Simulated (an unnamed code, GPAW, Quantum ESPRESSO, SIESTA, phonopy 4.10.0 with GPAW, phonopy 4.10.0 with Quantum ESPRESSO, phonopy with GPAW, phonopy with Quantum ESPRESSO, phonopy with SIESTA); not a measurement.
# WS2 (P-6m2): modes at Γ in several programs

Aim: the zone-centre modes of WS2 (P-6m2) from the forces on displaced atoms, in more than one program.

Calculated with the unnamed code; DFT LDA, scalar-relativistic, plane waves, PAW (first level).

This is a report of a sequence of runs, with most program output left out.

## Step 1: Set-up

It takes space group P-6m2 (No. 187, hexagonal). The conventional cell has a = 3.184 Å, b = 3.184 Å, c = 16.951 Å, α = 90.00°, β = 90.00°, γ = 120.00°. W has 6 S at 2.41 Å nearest. Nearest to S lie 3 W at 2.41 Å. Farther neighbours and most contacts between anions are not listed.

## Step 2: A probe with smearing

A cheap run with smearing and empty bands tells whether the crystal has a gap, which sets the smearing width and the k meshes later on.

Input file input.yaml:

```yaml
crystal:
  lattice:
    - [3.1835163552, 0.0, 0.0]
    - [-1.5917581776, 2.7570060369, 0.0]
    - [0.0, 0.0, 16.95057789]
  atoms:
    - { symbol: W, position: [0.33333333, 0.66666667, 0.0] }
    - { symbol: S, position: [0.66666667, 0.33333333, 0.90799949] }
    - { symbol: S, position: [0.66666667, 0.33333333, 0.09200051] }
kpoints:
  mp_grid: { grid: [6, 6, 1] }
hamiltonian:
  xc: lda
scf:
  occupations: { method: gaussian, width: 0.1 }
output:
  forces: true
  stress: true
  eigenvalues: true
```

On the command line:

```console
$ dft run input.yaml --threads 2 --pin off --max-ram 5120MiB --backend cpu --events-out ev --progress --plain --runs-dir out
```

Run time: 0.86 s. Hardware: 2 threads of Arm Neoverse V2, shared host; peak memory 0.3 GiB.

Worked out from the results:

```
pressure          : -2.070 GPa
gap on the k-mesh : 1.768 eV
volume per atom   : 49.59 Å³
```

A gap of 1.8 eV opens on this mesh, so the crystal is taken as an insulator; the start stands at -2.1 GPa.

## Step 3: Relaxing the cell and atoms

Harmonic phonons need atoms free of forces, and the cell at zero pressure is wanted, so the reference level first brings cell and atoms to rest.

input.yaml, the sections that differ from step 2:

```yaml
kpoints:
  mp_grid: { grid: [9, 9, 2] }
scf:
  occupations: { method: gaussian, width: 0.02 }
relax:
  adjacent_minimum: "off"
  f_tol: 0.005
  max_steps: 80
  cell: { stress_tol: 0.05 }
# crystal, hamiltonian, output: as in step 2
```

Wall time 13 s (2 threads); peak memory 0.37 GiB.

Step by step:

| step | energy less that of the first step (eV) | largest force component (eV/Å) | pressure (GPa) | volume (Å³) |
| --- | --- | --- | --- | --- |
| 1 | 0.0000 | 0.4027 | -2.08 | 148.77 |
| 2 | -0.0256 | 0.0809 | 0.83 | 139.83 |
| 3 | -0.0421 | 0.0145 | -0.08 | 143.62 |
| 4 | -0.0422 | 0.0019 | -0.01 | 143.42 |
| 5* | -0.0419 | 0.0018 | -0.01 | 143.42 |

Relaxation steps marked * repeat the geometry before them on a plane-wave basis chosen anew for their cell, so energy and pressure can jump there.

The run keeps the 12 symmetry operations that it works with, so distortions that break them were not tested.

| conventional cell, symmetrised | before | after | change |
| --- | --- | --- | --- |
| a (Å) | 3.184 | 3.125 | -1.8 % |
| b (Å) | 3.184 | 3.125 | -1.8 % |

Final coordinates:

```cif
data_structure
_symmetry_space_group_name_H-M 'P 1'
_symmetry_Int_Tables_number 1
_cell_length_a 3.1255
_cell_length_b 3.1255
_cell_length_c 16.9531
_cell_angle_alpha 90.000
_cell_angle_beta 90.000
_cell_angle_gamma 120.000
_cell_volume 143.42
loop_
_atom_site_label
_atom_site_type_symbol
_atom_site_fract_x
_atom_site_fract_y
_atom_site_fract_z
_atom_site_occupancy
W1 W 0.33333 0.66667 0.00000 1
S2 S 0.66667 0.33333 0.90795 1
S3 S 0.66667 0.33333 0.09205 1
```

Worked out from the results:

```yaml
pressure: -0.006854 GPa
gap_on_the_k_mesh: 1.986 eV
volume_per_atom: 47.81 Å³
```

## Step 4: Tight relaxation

Linear response wants forces and stress near zero, so the relaxation is tightened. Mesh or smearing change with it, which can move the cell a little.

Input file input.yaml:

```yaml
crystal:
  lattice:
    - [3.1254545632, 0.0, 0.0]
    - [-1.5627272816, 2.7067230501, 0.0]
    - [0.0, 0.0, 16.9531213478]
  atoms:
    - { symbol: W, position: [0.3333333333, 0.6666666667, 0.0] }
    - { symbol: S, position: [0.6666666667, 0.3333333333, 0.9079458994] }
    - { symbol: S, position: [0.6666666667, 0.3333333333, 0.0920541006] }
kpoints:
  mp_grid: { grid: [9, 9, 2] }
hamiltonian:
  xc: lda
scf:
  occupations: { method: fixed }
output:
  forces: true
  stress: true
  eigenvalues: true
relax:
  adjacent_minimum: "off"
  f_tol: 0.001
  max_steps: 60
  cell: { stress_tol: 0.01 }
```

Run time: 8.3 s. Hardware: 2 threads; peak memory 0.35 GiB.

Little changed from the start: no atom moved by 0.005 Å and no cell edge by 0.1 %.

Numbers from this step:

| Item | Value |
| --- | --- |
| pressure | 0.001551 GPa |
| gap on the k-mesh | 1.987 eV |
| volume per atom | 47.80 Å³ |

The pressure is down to 0.002 GPa, small enough for phonons.

## Step 5: Linear response in the unnamed code

Linear response needs no supercell and no finite shift, so it serves as the reference. The response to a field is asked too, for the Born charges and infrared strengths.

Input file input.yaml:

```yaml
crystal:
  lattice:
    - [3.1252723197, 0.0, 0.0]
    - [-1.5626361598, 2.7065652226, 0.0]
    - [0.0, 0.0, 16.9528581661]
  atoms:
    - { symbol: W, position: [0.3333333333, 0.6666666667, 0.0] }
    - { symbol: S, position: [0.6666666667, 0.3333333333, 0.9079460438] }
    - { symbol: S, position: [0.6666666667, 0.3333333333, 0.0920539562] }
kpoints:
  mp_grid: { grid: [9, 9, 2] }
hamiltonian:
  xc: lda
scf:
  occupations: { method: fixed }
output:
  eigenvalues: true
phonons:
  method: dfpt
  dielectric: true
  rigid_motions: translations
```

The job ended after 58 s (2 threads; peak memory 0.81 GiB; 1.9 min of CPU time).

Worked out from the results:

```yaml
sum_rule_residual_before_enforcement: 5.19e-4 eV/Å²
miss_of_the_charge_sum_rule: 7.14e-4 e
estimated_error_of_the_dielectric_tensor: 0.01572
estimated_error_of_the_born_charges: 0.01482 e
highest_optical_zone_centre_mode_no_lo_to_term: 442.7 cm⁻¹
lowest_optical_zone_centre_mode: 299.4 cm⁻¹
mean_high_frequency_dielectric_constant: 4.184
largest_born_charge_in_size_third_of_the_trace: 0.5041 e
mean_static_dielectric_constant: 4.203
highest_mode_moved_by_the_lo_to_term: 361.6 cm⁻¹
```

No LO-TO term; unit eigenvectors of the mass-weighted matrix. The modes at Γ (shares of kinetic energy by element, %):

| mode | frequency (cm⁻¹) | W % | S % |
| --- | --- | --- | --- |
| 1 | 0.0 | 74 | 26 |
| 2 | 0.0 | 74 | 26 |
| 3 | 0.0 | 74 | 26 |
| 4 | 299.4 | 0 | 100 |
| 5 | 299.4 | 0 | 100 |
| 6 | 360.7 | 26 | 74 |
| 7 | 360.7 | 26 | 74 |
| 8 | 421.3 | 0 | 100 |
| 9 | 442.7 | 26 | 74 |

Displacements in mode 4 (299.4 cm⁻¹), the largest set to 1:
```
W1   0.00  0.00  0.00
S2   1.00  0.19  0.00
S3  -1.00 -0.19  0.00
```

Displacements in mode 8 (421.3 cm⁻¹), the largest set to 1:
```
W1   0.00  0.00  0.00
S2   0.00  0.00 -1.00
S3   0.00  0.00  1.00
```

Transverse modes. Infrared lines, with heights relative to the strongest:

| position (cm⁻¹) | label | IR intensity ((D/Å)²/amu), degenerate modes summed, relative |
| --- | --- | --- |
| 299 | E'' | 0.0 |
| 361 | E' | 100 |
| 421 | A1' | 0.0 |
| 443 | A2'' | 0.9 |

The lowest optical mode at Γ lies at 299 cm⁻¹.

## Step 6: Relaxing the atoms, Quantum ESPRESSO LDA

The cell is kept, and the atoms are brought to rest at this level, so that the force constants belong to its own geometry. Plane waves with GBRV ultrasoft potentials: the basis doesn't move with the atoms and converges with the cutoff.

This step: DFT LDA, plane waves, GBRV ultrasoft pseudopotentials (Quantum ESPRESSO 7.5).

Input file relax.py:

```python
import os
import numpy as np
from ase.io import read, write
from ase.calculators.espresso import Espresso, EspressoProfile
from ase.constraints import FixSymmetry
from ase.optimize import BFGS

def calculator(label):
    return Espresso(profile=EspressoProfile(command='mpirun -n 2 pw.x -nk 2', pseudo_dir=os.path.abspath('pseudo')), directory=label,
                    pseudopotentials={'W': 'W.upf', 'S': 'S.upf'}, kpts=(9, 9, 2),
                    input_data=dict(ecutwfc=40.0, ecutrho=240.0, occupations='smearing', smearing='gaussian', degauss=0.002, conv_thr=1e-10,
                                    mixing_beta=0.7, electron_maxstep=200, tprnfor=True, tstress=False))

atoms = read('POSCAR')
atoms.set_constraint(FixSymmetry(atoms, symprec=1e-3))
atoms.calc = calculator('relax')
opt = BFGS(atoms, trajectory='relax.traj')
if not opt.run(fmax=0.002, steps=80):
    raise RuntimeError('relaxation not converged')
print('cell', atoms.cell.cellpar().round(4), 'volume per atom', round(atoms.get_volume() / len(atoms), 4))
```

Input file POSCAR:

```
W  S 
 1.0000000000000000
     3.1252723196916357    0.0000000000000000    0.0000000000000000
    -1.5626361598458178    2.7065652225972783    0.0000000000000000
     0.0000000000000000    0.0000000000000000   16.9528581661015600
 W   S  
   1   2
Direct
  0.3333333333333333  0.6666666666666666  0.0000000000000000
  0.6666666666666666  0.3333333333333333  0.9079460438452869
  0.6666666666666666  0.3333333333333333  0.0920539561547132
```

On the command line:

```console
$ python relax.py
```

Hardly anything moved in the relaxation; the energy changed by under 0.2 meV an atom.

The free energy falls by 0.0 meV an atom, and the optimiser's largest gradient ends at 1.2e-4 eV/Å.

## Step 7: Displaced cells, Quantum ESPRESSO LDA

At the zone centre all cells move alike, so single atoms of the unit cell are moved, by 0.03 Å along the few directions that symmetry leaves unlike.

Input file forces.py:

```python
import os
import numpy as np
from ase.io import read, write
from ase.calculators.espresso import Espresso, EspressoProfile
from glob import glob

def calculator(label):
    return Espresso(profile=EspressoProfile(command='mpirun -n 2 pw.x -nk 2', pseudo_dir=os.path.abspath('pseudo')), directory=label,
                    pseudopotentials={'W': 'W.upf', 'S': 'S.upf'}, kpts=(9, 9, 2),
                    input_data=dict(ecutwfc=40.0, ecutrho=240.0, occupations='smearing', smearing='gaussian', degauss=0.002, conv_thr=1e-10,
                                    mixing_beta=0.7, electron_maxstep=200, tprnfor=True, tstress=False))

forces = []
for name in sorted(glob('POSCAR-*')):
    atoms = read(name, format='vasp')
    atoms.calc = calculator(name.replace('POSCAR', 'disp'))
    forces.append(atoms.get_forces())
    print(name, 'energy', round(atoms.get_potential_energy(), 6), 'eV  largest force', round(float(abs(forces[-1]).max()), 5), 'eV/A', flush=True)
np.save('forces.npy', np.array(forces))
```

Input file POSCAR:

```
W  S 
 1.0000000000000000
     3.1252722967992734    0.0000000000000000    0.0000000000000000
    -1.5626361733996368    2.7065651883381543    0.0000000000000000
     0.0000000000000000    0.0000000000000000   16.9528582000000014
 W   S  
   1   2
Direct
  0.3333333333333333  0.6666666666666666  0.0000000000000000
  0.6666666666666666  0.3333333333333333  0.9077953000000000
  0.6666666666666666  0.3333333333333333  0.0922047000000000
```

Input file displace.py:

```python
import phonopy
from phonopy.interface.calculator import read_crystal_structure, write_supercells_with_displacements

cell, info = read_crystal_structure('POSCAR', interface_mode='vasp')
ph = phonopy.Phonopy(cell, supercell_matrix=[1, 1, 1], primitive_matrix='P')
ph.generate_displacements(distance=0.03)
write_supercells_with_displacements('vasp', ph.supercell, ph.supercells_with_displacements)
ph.save('phonopy_disp.yaml')
print(len(ph.supercells_with_displacements), 'displaced supercells of', len(ph.supercell), 'atoms')
```

On the command line:

```console
$ python displace.py
$ python forces.py
```

The largest force components lie between 0.54 and 1.0 eV/Å.

## Step 8: From forces to phonons, Quantum ESPRESSO LDA

Forces over shifts give the constants, symmetry fills in the rest, and the drift of the forces is removed so that the acoustic modes vanish at Γ.

Input file phonons.py:

```python
import numpy as np
import phonopy

ph = phonopy.load('phonopy_disp.yaml', produce_fc=False, is_nac=False)
f = np.load('forces.npy')
ph.forces = f - f.mean(axis=1, keepdims=True)
ph.produce_force_constants()
ph.symmetrize_force_constants()
ph.run_qpoints([[0, 0, 0]])
print('THz', np.round(ph.qpoints.frequencies[0], 3))
ph.set_irreps([0, 0, 0], degeneracy_tolerance=0.05)
ph.show_irreps()
```

On the command line:

```console
$ python phonons.py
```

Numbers from this step:

| Item | Value |
| --- | --- |
| highest optical zone-centre mode (no LO-TO term) | 443.1 cm⁻¹ |
| lowest optical zone-centre mode | 299.8 cm⁻¹ |

No LO-TO term; unit eigenvectors of the mass-weighted matrix. Modes at Γ, with each element's share of the kinetic energy:

| mode | frequency (cm⁻¹) | W % | S % |
| --- | --- | --- | --- |
| 1 | 0.0 | 74 | 26 |
| 2 | 0.0 | 74 | 26 |
| 3 | 0.0 | 74 | 26 |
| 4 | 299.8 | 0 | 100 |
| 5 | 299.8 | 0 | 100 |
| 6 | 361.2 | 26 | 74 |
| 7 | 361.2 | 26 | 74 |
| 8 | 421.4 | 0 | 100 |
| 9 | 443.1 | 26 | 74 |

The highest optical mode goes from 442.7 cm⁻¹ in the first level to 443.1 cm⁻¹ in the same cell.

## Step 9: Side by side: unnamed-code LDA and Quantum ESPRESSO LDA GBRV ultrasoft 40

Modes are matched by rank at each shared wavevector, so modes of unlike symmetry can be paired where their order differs.

Numbers from this step:

```
root-mean-square difference : 0.39 cm⁻¹
largest difference          : 0.46 cm⁻¹
```

Mode numbers are those of the first run; the acoustic modes at Γ are left out. Frequencies side by side, by row:

| q (reciprocal lattice) | mode | unnamed-code LDA (cm⁻¹) | Quantum ESPRESSO LDA GBRV ultrasoft 40 (cm⁻¹) |
| --- | --- | --- | --- |
| 0 0 0 | 4 | 299.4 | 299.8 |
| 0 0 0 | 5 | 299.4 | 299.8 |
| 0 0 0 | 6 | 360.8 | 361.2 |
| 0 0 0 | 7 | 360.8 | 361.2 |
| 0 0 0 | 8 | 421.2 | 421.4 |
| 0 0 0 | 9 | 442.7 | 443.1 |

The largest difference on the solved modes is 0.46 cm⁻¹, 0.10 % of the first level's highest frequency.

## Step 10: Atoms to rest in the given cell, GPAW LDA

The cell is kept, and the atoms are brought to rest at this level, so that the force constants belong to its own geometry. Plane waves don't move with the atoms and converge with the cutoff; the PAW setups add fixed atomic parts.

This step: DFT LDA, scalar-relativistic, plane waves, GPAW PAW setups (GPAW 26.7.0).

Input file relax.py:

```python
import os
import numpy as np
from ase.io import read, write
from gpaw import GPAW, PW, FermiDirac
from ase.constraints import FixSymmetry
from ase.optimize import BFGS

def calculator(label):
    return GPAW(mode=PW(400), xc='LDA', kpts={'size': (9, 9, 2), 'gamma': True}, occupations=FermiDirac(0.01),
                convergence={'forces': 1e-4, 'density': 1e-7}, maxiter=200, txt=label + '.txt')

atoms = read('POSCAR')
atoms.set_constraint(FixSymmetry(atoms, symprec=1e-3))
atoms.calc = calculator('relax')
opt = BFGS(atoms, trajectory='relax.traj')
if not opt.run(fmax=0.002, steps=80):
    raise RuntimeError('relaxation not converged')
print('cell', atoms.cell.cellpar().round(4), 'volume per atom', round(atoms.get_volume() / len(atoms), 4))
```

Input file POSCAR:

```
W  S 
 1.0000000000000000
     3.1252723196916357    0.0000000000000000    0.0000000000000000
    -1.5626361598458178    2.7065652225972783    0.0000000000000000
     0.0000000000000000    0.0000000000000000   16.9528581661015600
 W   S  
   1   2
Direct
  0.3333333333333333  0.6666666666666666  0.0000000000000000
  0.6666666666666666  0.3333333333333333  0.9079460438452869
  0.6666666666666666  0.3333333333333333  0.0920539561547132
```

On the command line:

```console
$ mpirun -n 2 gpaw python relax.py
```

No atom moved by 0.005 Å in the relaxation.

The free energy falls by 0.0 meV an atom, and the optimiser's largest gradient ends at 1.3e-4 eV/Å.

## Step 11: Forces on displaced atoms, GPAW LDA

Input file forces.py:

```python
import os
import numpy as np
from ase.io import read, write
from gpaw import GPAW, PW, FermiDirac
from glob import glob
from ase.parallel import parprint, world

def calculator(label):
    return GPAW(mode=PW(400), xc='LDA', kpts={'size': (9, 9, 2), 'gamma': True}, occupations=FermiDirac(0.01),
                convergence={'forces': 1e-4, 'density': 1e-7}, maxiter=200, txt=label + '.txt')

forces = []
for name in sorted(glob('POSCAR-*')):
    atoms = read(name, format='vasp')
    atoms.calc = calculator(name.replace('POSCAR', 'disp'))
    forces.append(atoms.get_forces())
    parprint(name, 'energy', round(atoms.get_potential_energy(), 6), 'eV  largest force', round(float(abs(forces[-1]).max()), 5), 'eV/A', flush=True)
if world.rank == 0:
    np.save('forces.npy', np.array(forces))
```

Input file POSCAR:

```
W  S 
 1.0000000000000000
     3.1252722967992734    0.0000000000000000    0.0000000000000000
    -1.5626361733996368    2.7065651883381543    0.0000000000000000
     0.0000000000000000    0.0000000000000000   16.9528582000000014
 W   S  
   1   2
Direct
  0.3333333333333333  0.6666666666666666  0.0000000000000000
  0.6666666666666666  0.3333333333333333  0.9081023000000000
  0.6666666666666666  0.3333333333333333  0.0918977000000000
```

displace.py is that of step 7.

On the command line:

```console
$ python displace.py
$ mpirun -n 2 gpaw python forces.py
```

The largest force components lie between 0.54 and 1.0 eV/Å.

## Step 12: From forces to phonons, GPAW LDA

phonons.py is that of step 8.

On the command line:

```console
$ python phonons.py
```

Worked out from the results:

* highest optical zone-centre mode (no LO-TO term): 441.8 cm⁻¹
* lowest optical zone-centre mode: 298.6 cm⁻¹

No LO-TO term; unit eigenvectors of the mass-weighted matrix. The modes at Γ (shares of kinetic energy by element, %):

| mode | frequency (cm⁻¹) | W % | S % |
| --- | --- | --- | --- |
| 1 | 0.0 | 74 | 26 |
| 2 | 0.0 | 74 | 26 |
| 3 | 0.0 | 74 | 26 |
| 4 | 298.7 | 0 | 100 |
| 5 | 298.7 | 0 | 100 |
| 6 | 360.3 | 26 | 74 |
| 7 | 360.3 | 26 | 74 |
| 8 | 421.3 | 0 | 100 |
| 9 | 441.8 | 26 | 74 |

The highest optical mode goes from 442.7 cm⁻¹ in the first level to 441.8 cm⁻¹ in the same cell.

## Step 13: Side by side: unnamed-code LDA and GPAW LDA 400

Modes are paired by rank here, not by symmetry.

Worked out from the results:

- root-mean-square difference: 0.64 cm⁻¹
- largest difference: 0.92 cm⁻¹

Mode numbers are those of the first run; the acoustic modes at Γ are left out. Frequencies side by side, by row:

| q (reciprocal lattice) | mode | unnamed-code LDA (cm⁻¹) | GPAW LDA 400 (cm⁻¹) |
| --- | --- | --- | --- |
| 0 0 0 | 4 | 299.4 | 298.6 |
| 0 0 0 | 5 | 299.4 | 298.6 |
| 0 0 0 | 6 | 360.8 | 360.3 |
| 0 0 0 | 7 | 360.8 | 360.3 |
| 0 0 0 | 8 | 421.2 | 421.3 |
| 0 0 0 | 9 | 442.7 | 441.8 |

The largest difference on the solved modes is 0.92 cm⁻¹, 0.21 % of the first level's highest frequency.

(Continued in part 2 of 2.)

[Host names and launcher messages were left out of these logs when they were recorded.]

[Logs are printed without paths, hosts, clocks, repeated set-up lines and the standing remarks that a program may print on its own settings, such as how far it seeks lower states.]

[Hosts, paths, dates, database ids (printed as entryN), source tags and the programs' standing remarks are cut or masked in the printed files.]
